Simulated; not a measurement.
# How well the gap of In2S3 (R-3c) can be computed

The study climbs from cheap functionals to G0W0 on In2S3 (R-3c) and then asks what each convergence step is worth.

Program: an electronic-structure code. Level of theory: density functionals, hybrids, G0W0, plane waves, PAW. Results are calculated unless marked as measured.

### 1. The structure

It takes space group R-3c (No. 167, trigonal). Conventional cell: a = 6.561 Å, b = 6.561 Å, c = 17.570 Å, α = 90.00°, β = 90.00°, γ = 120.00°. Nearest to In lie 6 S at 2.55 to 2.69 Å. Nearest to S lie 4 In at 2.55 to 2.69 Å. Farther neighbours and most contacts between anions are not listed.

Geometry: measured cell, ions relaxed with PBEsol. The runs that relaxed it are not among those shown. The default PAW set here is soft_2. Its files were made with PBE.

### 2. PBEsol bands

Levels along a band path, at the cheap level, show where the edges lie and whether the meshes to come will hold them.

This step: DFT, PBEsol, plane waves, PAW.

The input, input.yaml:

```yaml
crystal:
  lattice:
    - [3.2805, 1.8939975581, 5.8566666667]
    - [-3.2805, 1.8939975581, 5.8566666667]
    - [0.0, -3.7879951162, 5.8566666667]
  atoms:
    - { symbol: In, position: [0.3554877276, 0.3554877276, 0.3554877276] }
    - { symbol: In, position: [0.1445122724, 0.1445122724, 0.1445122724] }
    - { symbol: In, position: [0.6445122724, 0.6445122724, 0.6445122724] }
    - { symbol: In, position: [0.8554877276, 0.8554877276, 0.8554877276] }
    - { symbol: S, position: [0.5471086967, 0.9528913033, 0.25] }
    - { symbol: S, position: [0.25, 0.5471086967, 0.9528913033] }
    - { symbol: S, position: [0.9528913033, 0.25, 0.5471086967] }
    - { symbol: S, position: [0.4528913033, 0.0471086967, 0.75] }
    - { symbol: S, position: [0.75, 0.4528913033, 0.0471086967] }
    - { symbol: S, position: [0.0471086967, 0.75, 0.4528913033] }
kpoints:
  mp_grid: { grid: [4, 4, 4] }
  band_path:
    path:
      - [[0.0, 0.0, 0.0], [0.5, 0.5, 0.5], [0.76361186, 0.23638814, 0.5]]
      - [[0.5, -0.23638814, 0.23638814], [0.5, 0.0, 0.0], [0.0, 0.0, 0.0], [0.36819407, -0.36819407, 0.0]]
      - [[0.63180593, 0.0, 0.36819407], [0.5, 0.0, 0.5], [0.0, 0.0, 0.0]]
    npoints: 10
hamiltonian:
  xc: pbesol
scf:
  occupations: { method: fermi_dirac, width: 0.02 }
  n_extra_bands: 7
output:
  eigenvalues: true
  write_density: true
  write_potential: true
  elf: true
  volumetric_format: npy
```

Started as:

```
dft run input.yaml --threads 3 --pin off --max-ram 92160MiB --backend cuda --events-out ev --progress --plain --runs-dir out --devices 1 --max-vram 13GiB
```

Numbers of over 12 decimals in the logs are rounded to 6 here.

What it wrote:

```text
scf.n_extra_bands = 7 over 44 filled bands (N_el = 88.0): the run solves 51 bands
GPUs: using 1 of 1 available (devices: 1).
Engine: dft, x86_64-unknown-linux-gnu
Pseudopotentials: kind: paw
Pseudopotential: In, paw, valence charge 13, recommended cutoff 420 eV (normal), In.paw
Pseudopotential: S, paw, valence charge 6, recommended cutoff 420 eV (normal), S.paw
Functional definition: PBEsol
  exchange = pbesol_x
  correlation = pbesol_c
device memory: the entry about to start is reckoned to put 5.5 GiB on a device that reports 66.4 GiB free (of which the cap on the GPU budget leaves the run 13.0 GiB)
GPU FFT provider: cuFFT
GPU libraries: cuBLAS 13.8.2, cuFFT 12.4.0, cuSOLVER 12.3.4
Crystal: 10 atoms, lattice volume = 218.334 Å³
Basis set: ecut = 420 eV, 4243 PW (Γ)
Bands: 51, of which v1, the nominal top of the filled ones, is band 44 counted from 1 (43 counted from 0)
Symmetry: 12 space group operations
Space group: R-3c (ITA 167), of the structure as read, at distance tolerance 6.0e-5 Å
k-points: 13 of 64
Non-local potential: In, projectors of the file, l = 0: 2, l = 1: 2, l = 2: 2, l = 3: 2
Non-local potential: S, projectors of the file, l = 0: 2, l = 1: 2, l = 2: 2
PAW form: soft (Blöchl's): semilocal exchange-correlation on the pseudo side does not see the compensation charge
PAW frozen core: In, regenerated for the run's functional, and the local potential with it (the file was generated under x = pbe(κ = 0.804, μ = 0.219515), c = pbe(β = 0.066725))
PAW frozen core: S, regenerated for the run's functional, and the local potential with it (the file was generated under x = pbe(κ = 0.804, μ = 0.219515), c = pbe(β = 0.066725))
PAW one-centre angular grid: In, 590 points (default); XC on 64 Gauss nodes
PAW one-centre angular grid: S, 110 points (default); XC on 64 Gauss nodes
Initial density: superposition of atomic densities (neutral atoms: chi_scale 0, normalization atom), corrected by the library's trained network
Initial wavefunctions: pseudopotential atomic-orbital guess
GPU buffer pool allocated for 110592 grid points (all kernels)
GPU transforms: local potential and band sums: pruned to the plane-wave sphere, on 48×48×48
Functional: x = pbesol(κ = 0.804, μ = 0.123457), c = pbesol(β = 0.046)
SCF iter   1: F=—  HF=-27416.771005 eV  |F-HF|=—  |Δ(HF+E_count)|=         —  Δρ=5.52e-3  dr2=8.66e-2  ethr=1.77e-3  ⟨swp⟩=8.2  Hψ=2599  notcnv=0
preconditioner: auto → Resta (q_TF=auto, 2.345 Å⁻¹)  ε∞=4.5  [insulator: Δε(μ)=0.499 eV  Ē_g=12.583 eV  σ=0.020 eV  W_gap=1.00  n_scr=58 (ndim 8)  ℏωp=23.6 eV  f_vac=0.018  D(μ)=0.00/eV (n_scr^D=0)  ε∞_Penn≈4.5]
SCF iter   2: F=—  HF=-27416.748121 eV  |F-HF|=—  |Δ(HF+E_count)|=   2.29e-2  Δρ=2.24e-3  dr2=1.33e-2  ethr=9.84e-5  ⟨swp⟩=2.1  Hψ=1031  notcnv=0  defer=36
SCF iter   3: F=—  HF=-27416.744856 eV  |F-HF|=—  |Δ(HF+E_count)|=   3.27e-3  Δρ=4.45e-4  dr2=3.21e-4  ethr=1.51e-5  ⟨swp⟩=3.0  Hψ=1254  notcnv=0  defer=36
SCF iter   4: F=—  HF=-27416.745049 eV  |F-HF|=—  |Δ(HF+E_count)|=   1.93e-4  Δρ=1.24e-4  dr2=3.80e-5  ethr=3.65e-7  ⟨swp⟩=3.0  Hψ=1284  notcnv=0  defer=36
SCF iter   5: F=—  HF=-27416.745155 eV  |F-HF|=—  |Δ(HF+E_count)|=   1.06e-4  Δρ=3.18e-5  dr2=3.00e-6  ethr=4.32e-8  ⟨swp⟩=2.2  Hψ=1058  notcnv=0  defer=36
SCF iter   6: F=—  HF=-27416.745158 eV  |F-HF|=—  |Δ(HF+E_count)|=   2.64e-6  Δρ=6.69e-6  dr2=1.16e-7  ethr=3.41e-9  ⟨swp⟩=3.0  Hψ=1199  notcnv=0  defer=36
SCF iter   7: F=-27416.745158 eV  HF=-27416.745158 eV  |F-HF|=6.97e-9  |Δ(HF+E_count)|=   1.16e-7  Δρ=1.30e-6  dr2=5.99e-9  ethr=1.14e-10  ⟨swp⟩=7.9  Hψ=1824  notcnv=0
SCF 1 converged in 7 iterations: F = -27416.745158 eV  dr2 = 5.99e-9
[...]
device memory: the entry about to start is reckoned to put 4.1 GiB on a device that reports 56.9 GiB free (of which the cap on the GPU budget leaves the run 13.0 GiB)
NSCF: frozen V_eff on 73 k-points
SCF converged after 7 iterations
Free energy (F): -27416.745158 eV
Harris-Foulkes:  -27416.745158 eV  (|F-HF|=6.97e-9)
Internal energy: -27416.745158 eV  (E = F + TS)
E sigma→0 (E₀):  -27416.745158 eV
Entropy (-TS):   -0.000000 eV (-0.000 meV/atom)
Fermi energy:    7.252206 eV
--- Per-component energies (eV) ---
  E_band       = -158.179180
  E_kinetic    = 1617.359106
  E_local      = -5750.851834  (includes V_loc(G=0)·N_el)
  E_nonlocal   = 1653.487526
  E_hartree    = 2250.904496
  E_xc         = -1427.292896
  E_vxc        = -920.302019  (∫ρ·V_xc dr)
  E_paw        = -19853.650513  (= ΣΔE_a)
  E_vpaw       = -1259.681566  (= ΣTr[D̂ρ^β])
  E_aug_tail   = 0.000113  (compensation charges beyond the density's cutoff)
  E_ewald      = -5908.016460
  E_core_change = 1.315306  (= ΣΔE_core)
  E_smearing   = -0.000000  (= −TS)
  E_closure    = -0.000000  (closes the sum)
  Σ components = -27416.745158   (vs F -27416.745158, Δ=0.00e0)
--- Band table (eV; the first three rows and the last of 13) ---
  k-point 0: bands = [... 40 lower, 6.7340, 6.7340, 6.7829, 6.7829, 7.5091, 9.4150, 9.8498, 11.9439, ... 3 higher]
  k-point 1: bands = [... 40 lower, 6.3491, 6.3550, 6.8106, 6.9479, 9.0315, 9.3317, 10.1870, 10.9872, ... 3 higher]
  k-point 2: bands = [... 40 lower, 6.0271, 6.0271, 6.8279, 6.8279, 9.2685, 9.2685, 10.1824, 10.1824, ... 3 higher]
  k-point 12: bands = [... 40 lower, 6.7175, 6.7175, 6.7175, 6.7175, 9.1865, 9.1865, 10.4578, 10.4578, ... 3 higher]
```

The job ended after 12 s (1 × NVIDIA H100 80GB HBM3 (shared by 6 runs) with 3 threads of AMD EPYC 7R13 (Zen 3), shared host; peak memory 0.95 GiB; 16 s of CPU time).

Reading the cycles: dr2 is the Hartree energy of the density residual (eV), the measure of convergence; HF is the Harris–Foulkes estimate of the energy, which meets the free energy F at convergence.

This step gave:

```yaml
filled_bands: 44
gap: 0.4931 eV
valence_top_at: k = (0.184, -0.184, 0.000)
conduction_bottom_at: Γ
least_direct_gap: 0.7262 eV
```

The gap is indirect, with the least direct gap 0.23 eV higher.

The electronic bands at the labelled points (eV, zero at the top of the highest nominally filled band):

| point | band 41 | band 42 | band 43 | band 44 | band 45 | band 46 | band 47 | band 48 |
| --- | --- | --- | --- | --- | --- | --- | --- | --- |
| Γ | -0.28 | -0.28 | -0.23 | -0.23 | 0.49 | 2.40 | 2.83 | 4.93 |
| halfway | -0.39 | -0.39 | -0.23 | -0.23 | 1.81 | 2.23 | 2.77 | 4.78 |
| T | -0.30 | -0.30 | -0.30 | -0.30 | 2.17 | 2.17 | 3.44 | 3.44 |
| halfway | -0.82 | -0.82 | -0.42 | -0.42 | 2.48 | 2.48 | 3.64 | 3.64 |
| H2 | -0.61 | -0.61 | -0.36 | -0.36 | 2.55 | 2.55 | 3.03 | 3.03 |
| jump to H0 | -0.61 | -0.61 | -0.36 | -0.36 | 2.55 | 2.55 | 3.03 | 3.03 |
| halfway | -0.62 | -0.62 | -0.27 | -0.27 | 2.27 | 2.27 | 2.98 | 2.98 |
| L | -0.99 | -0.99 | -0.19 | -0.19 | 2.25 | 2.25 | 3.17 | 3.17 |
| halfway | -0.67 | -0.66 | -0.21 | -0.07 | 2.02 | 2.32 | 3.17 | 3.97 |
| Γ | -0.28 | -0.28 | -0.23 | -0.23 | 0.49 | 2.40 | 2.83 | 4.93 |
| halfway | -0.66 | -0.27 | -0.27 | 0.00 | 2.24 | 2.32 | 3.32 | 3.49 |
| S0 | -0.69 | -0.50 | -0.47 | -0.20 | 2.42 | 2.50 | 2.75 | 3.06 |
| jump to S2 | -0.69 | -0.50 | -0.47 | -0.20 | 2.42 | 2.50 | 2.75 | 3.06 |
| halfway | -0.84 | -0.57 | -0.30 | -0.18 | 2.56 | 2.73 | 2.93 | 3.11 |
| F | -0.92 | -0.61 | -0.22 | -0.17 | 2.67 | 2.74 | 2.80 | 3.57 |
| halfway | -0.65 | -0.53 | -0.32 | -0.21 | 2.19 | 2.44 | 3.30 | 3.95 |
| Γ | -0.28 | -0.28 | -0.23 | -0.23 | 0.49 | 2.40 | 2.83 | 4.93 |

Valence density in the ac plane of the conventional cell at fractional y = 0.000, with atoms of In and S within 0.2 Å of it. It is the smooth field of the valence electrons, not physical close to the nuclei.

Ten steps, logarithmic in the rise over the least value, from '_' (0 e/Å³) to '@' (10 e/Å³), each cell a mean:
```
________________..::------::..______
......__________::==++====++--::....
##**--..________..--==++++==----++##
@@%%++::....____....::::::::::--##@@
**==----------::..__________..::--++
..::--==++======--..________........
::::--==++======::..________........
##**--::----::::..__________..::==##
@@%%++::..______..::--------::==##@@
**++--..________::==++====++==--==++
....____________::--========--::....
______________......::--::::..______
______..::------::....______________
......--==++==++==::..__________....
##**==--==++==++==::..______..::++##
@@%%++::::::::::::..______....--##@@
**==::..__________..::----------==++
........________..::==++====++==::..
::......__________::--====++++--::::
##**--....________....::--------++##
@@%%++--::------::..________..--##@@
**++----==++==++==::..______..::==++
......::==++==++==::..____________..
________..::--::::....______________
```
Columns run along a (6.6 Å), rows up along c (17.6 Å), edges of the conventional cell, whose origin can differ from the input's. Atoms in or near the plane, at fractional coordinates: In at (0.00, 0.86), In at (0.00, 0.64), In at (0.00, 0.14), In at (0.00, 0.36), S at (0.30, 0.75), S at (0.70, 0.25).

Electrostatic potential energy in the ac plane of the conventional cell at fractional y = 0.000, with atoms of In and S within 0.2 Å of it. With pseudopotentials it is smooth inside the atoms' cores, unlike the true potential.

Ten even steps from '0' (-34 eV) to '9' (12 eV), each cell a mean:
```
999999999987789999
889999999721138998
136899999732247742
004899999998898610
357877799999999864
998512148999999999
888622258999999998
236888899999999752
003899999987788610
347999999721137863
999999999732248999
999999999998899999
999998788999999999
889851115899999998
136862226999999742
004899899999998610
357999999998778864
999999999962113799
889999999973224888
236899999999888752
003788789999998610
347851115899999863
999962226899999999
999999889999999999
```
Columns run along a (6.6 Å; values clipped at the 3rd and 97th percentile), rows up along c (17.6 Å), edges of the conventional cell, whose origin can differ from the input's. Atoms in or near the plane, at fractional coordinates: In at (0.00, 0.86), In at (0.00, 0.64), In at (0.00, 0.14), In at (0.00, 0.36), S at (0.30, 0.75), S at (0.70, 0.25).

### 3. LDA

Another semilocal functional, at almost no cost, to see the spread among them.

This step: DFT, LDA, plane waves, PAW.

Changes to input.yaml since step 2:

```diff
@@ -20,10 +20,16 @@
     path:
-      - [[0.0, 0.0, 0.0], [0.5, 0.5, 0.5], [0.76361186, 0.23638814, 0.5]]
-      - [[0.5, -0.23638814, 0.23638814], [0.5, 0.0, 0.0], [0.0, 0.0, 0.0], [0.36819407, -0.36819407, 0.0]]
-      - [[0.63180593, 0.0, 0.36819407], [0.5, 0.0, 0.5], [0.0, 0.0, 0.0]]
-    npoints: 10
+      - [0.0, 0.0, 0.0]
+      - [0.5, 0.5, 0.5]
+      - [0.76361186, 0.23638814, 0.5]
+      - [0.5, -0.23638814, 0.23638814]
+      - [0.5, 0.0, 0.0]
+      - [0.36819407, -0.36819407, 0.0]
+      - [0.63180593, 0.0, 0.36819407]
+      - [0.5, 0.0, 0.5]
+      - [0.184097035, -0.184097035, 0.0]
+    npoints: 1
 hamiltonian:
-  xc: pbesol
+  xc: lda
 scf:
-  occupations: { method: fermi_dirac, width: 0.02 }
+  occupations: { method: fixed }
   n_extra_bands: 7
@@ -31,5 +37 @@
   eigenvalues: true
-  write_density: true
-  write_potential: true
-  elf: true
-  volumetric_format: npy
```

What it wrote:

```text
[...]
GPUs: using 1 of 1 available (devices: 1).
[...]
GPU FFT provider: cuFFT
GPU libraries: cuBLAS 13.8.2, cuFFT 12.4.0, cuSOLVER 12.3.4
Crystal: 10 atoms, lattice volume = 218.334 Å³
Basis set: ecut = 420 eV, 4243 PW (Γ)
Bands: 51, of which v1, the nominal top of the filled ones, is band 44 counted from 1 (43 counted from 0)
Symmetry: 12 space group operations
[...]
k-points: 13 of 64
[...]
--- Band table (eV; the first three rows and the last of 13) ---
  k-point 0: bands = [... 40 lower, 6.5820, 6.5820, 6.6279, 6.6279, 7.1983, 9.1907, 9.6107, 11.7313, ... 3 higher]
  k-point 1: bands = [... 40 lower, 6.1975, 6.1986, 6.6563, 6.7961, 8.7666, 9.1042, 9.9407, 10.7356, ... 3 higher]
  k-point 2: bands = [... 40 lower, 5.8659, 5.8659, 6.6745, 6.6745, 9.0258, 9.0258, 9.9253, 9.9253, ... 3 higher]
  k-point 12: bands = [... 40 lower, 6.5639, 6.5639, 6.5639, 6.5639, 8.9333, 8.9333, 10.1917, 10.1917, ... 3 higher]
[key lines of the parts left out:]
SCF converged after 7 iterations
Free energy (F): -27051.564358 eV
Fermi energy:    6.796052 eV
```

Run time: 7.9 s. Hardware: 1 × NVIDIA H100 80GB HBM3 (shared by 6 runs) with 3 threads; peak memory 0.9 GiB.

This step gave:

```
gap                  : 0.3343 eV
valence top at       : k = (0.184, -0.184, 0.000)
conduction bottom at : Γ
least direct gap     : 0.5703 eV
```

The gap stands −0.16 eV against PBEsol.

### 4. PBEsol+SOC

Spin-orbit coupling can split or shift the edges; a non-collinear run measures by how much.

This step: DFT, PBEsol with spin-orbit coupling, plane waves, PAW.

Changes to input.yaml since step 3:

```diff
@@ -31,6 +31,9 @@
 hamiltonian:
-  xc: lda
+  xc: pbesol
 scf:
-  occupations: { method: fixed }
-  n_extra_bands: 7
+  occupations: { method: fermi_dirac, width: 0.02 }
+  n_extra_bands: 14
+magnetization:
+  noncollinear: true
+  spin_orbit: true
 output:
```

What it wrote:

```text
[...]
GPUs: using 1 of 1 available (devices: 1).
[...]
non-collinear run that drives no moment, with spin-orbit: no starting moment large enough to seed its density (crystal.atoms[].spin), no starting occupations that ask for one, no magnetisation constraint and no magnetic field, so the semilocal B_xc is pinned to zero
[...]
GPU FFT provider: cuFFT
[...]
k-point 0: bands = [... 84 lower, 6.7754, 6.7754, 6.7940, 6.7940, 7.5117, 7.5117, 9.4109, 9.4109, ... 10 higher]
  k-point 1: bands = [... 84 lower, 6.8095, 6.8095, 6.9478, 6.9478, 9.0320, 9.0320, 9.3294, 9.3294, ... 10 higher]
  k-point 2: bands = [... 84 lower, 6.8272, 6.8272, 6.8272, 6.8272, 9.2676, 9.2676, 9.2676, 9.2676, ... 10 higher]
  k-point 12: bands = [... 84 lower, 6.7447, 6.7447, 6.7447, 6.7447, 9.1877, 9.1877, 9.1877, 9.1877, ... 10 higher]
[key lines of the parts left out:]
SCF converged after 9 iterations
Magnetization: |M| = 0.0000 μB,  M = (+0.0000, +0.0000, +0.0000) μB
Free energy (F): -27424.269079 eV
Fermi energy:    7.253437 eV
```

It took 8.1 s on 1 × NVIDIA H100 80GB HBM3 (shared by 6 runs) with 3 threads; peak memory 1.1 GiB; 7.3 s of CPU time.

Numbers from this step:

- gap: 0.4957 eV
- valence top at: k = (0.184, -0.184, 0.000)
- conduction bottom at: Γ
- least direct gap: 0.7177 eV

The gap is that of PBEsol.

### 5. HSE06

The screened hybrid is the usual rung above semilocal functionals: a quarter of exact exchange, cut off beyond a few ångström.

This step: DFT, HSE06, plane waves, PAW.

Changes to input.yaml since step 4:

```diff
@@ -31,10 +31,11 @@
 hamiltonian:
-  xc: pbesol
+  xc: hse06
 scf:
-  occupations: { method: fermi_dirac, width: 0.02 }
-  n_extra_bands: 14
-magnetization:
-  noncollinear: true
-  spin_orbit: true
+  occupations: { method: fixed }
+  n_extra_bands: 7
 output:
   eigenvalues: true
+  write_density: true
+  write_potential: true
+  elf: true
+  volumetric_format: npy
```

What it wrote:

```text
[...]
GPUs: using 1 of 1 available (devices: 1).
[...]
davidson cushion auto → on  (no smearing: the cushion is to keep the highest requested band from converging to the state above it; pin scf.eigensolver.cushion to override)
[...]
GPU FFT provider: cuFFT
GPU libraries: cuBLAS 13.8.2, cuFFT 12.4.0, cuSOLVER 12.3.4
Crystal: 10 atoms, lattice volume = 218.334 Å³
Basis set: ecut = 420 eV, 4243 PW (Γ)
[...]
Fermi energy:    6.422099 eV
[...]
--- Band table (eV; the first three rows and the last of 13) ---
  k-point 0: bands = [... 40 lower, 6.2067, 6.2067, 6.2568, 6.2568, 8.0619, 9.8497, 10.4308, 12.5939, ... 3 higher]
  k-point 1: bands = [... 40 lower, 5.7960, 5.8393, 6.2846, 6.4219, 9.5255, 9.7678, 10.7798, 11.6480, ... 3 higher]
  k-point 2: bands = [... 40 lower, 5.4570, 5.4570, 6.3027, 6.3027, 9.7647, 9.7647, 10.7928, 10.7928, ... 3 higher]
  k-point 12: bands = [... 40 lower, 6.1807, 6.1807, 6.1807, 6.1807, 9.6976, 9.6976, 11.0801, 11.0801, ... 3 higher]
[key lines of the parts left out:]
Free energy (F): -27828.429121 eV
```

Run time: 66 s. Hardware: 1 × NVIDIA H100 80GB HBM3 (shared by 6 runs) with 3 threads; peak memory 1.8 GiB; 1.9 min of CPU time.

Numbers from this step:

```yaml
gap: 1.565 eV
valence_top_at: k = (0.184, -0.184, 0.000)
conduction_bottom_at: Γ
least_direct_gap: 1.805 eV
```

The gap stands +1.07 eV against PBEsol.

### 6. PBE0

PBE0 differs from HSE06 by long-range exchange, so the pair shows what that tail is worth.

This step: DFT, PBE0, plane waves, PAW.

Changes to input.yaml since step 5:

```diff
@@ -31,3 +31,3 @@
 hamiltonian:
-  xc: hse06
+  xc: pbe0
 scf:
@@ -37,5 +37 @@
   eigenvalues: true
-  write_density: true
-  write_potential: true
-  elf: true
-  volumetric_format: npy
```

What it wrote:

```text
[...]
GPUs: using 1 of 1 available (devices: 1).
[...]
GPU FFT provider: cuFFT
GPU libraries: cuBLAS 13.8.2, cuFFT 12.4.0, cuSOLVER 12.3.4
Crystal: 10 atoms, lattice volume = 218.334 Å³
Basis set: ecut = 420 eV, 4243 PW (Γ)
Bands: 51, of which v1, the nominal top of the filled ones, is band 44 counted from 1 (43 counted from 0)
Symmetry: 12 space group operations
[...]
k-points: 13 of 64
[...]
Fermi energy:    6.057626 eV
[...]
--- Band table (eV; the first three rows and the last of 13) ---
  k-point 0: bands = [... 40 lower, 5.8445, 5.8445, 5.8893, 5.8893, 8.3319, 10.2037, 10.7609, 12.9435, ... 3 higher]
  k-point 1: bands = [... 40 lower, 5.4283, 5.4733, 5.9163, 6.0568, 9.8354, 10.1151, 11.1281, 12.0094, ... 3 higher]
  k-point 2: bands = [... 40 lower, 5.0805, 5.0805, 5.9343, 5.9343, 10.0983, 10.0983, 11.1434, 11.1434, ... 3 higher]
  k-point 12: bands = [... 40 lower, 5.8141, 5.8141, 5.8141, 5.8141, 10.0343, 10.0343, 11.4119, 11.4119, ... 3 higher]
[key lines of the parts left out:]
Free energy (F): -27826.788272 eV
```

Elapsed: 61 s, on 1 × NVIDIA H100 80GB HBM3 (shared by 6 runs) with 3 threads; peak memory 1.8 GiB; 2.1 min of CPU time.

This step gave:

* gap: 2.197 eV
* valence top at: k = (0.184, -0.184, 0.000)
* conduction bottom at: Γ
* least direct gap: 2.443 eV

The gap stands +1.70 eV against PBEsol.

(Continued in part 2 of 3.)

[Paths, hosts, dates, memory and timing lines, banners, echoed tables and standing remarks are left out of the program output.]

[Logs are printed without paths, hosts, clocks, repeated set-up lines and the standing remarks that a program may print on its own settings, such as how far it seeks lower states.]

[Runs of the session that timed out or met a known fault of the program may be left out.]

[Cells called generated may have been cut or substituted from an entry of the Crystallography Open Database or the Materials Project.]

[Hosts, paths, dates, database ids (printed as entryN), source tags and the programs' standing remarks are cut or masked in the printed files.]
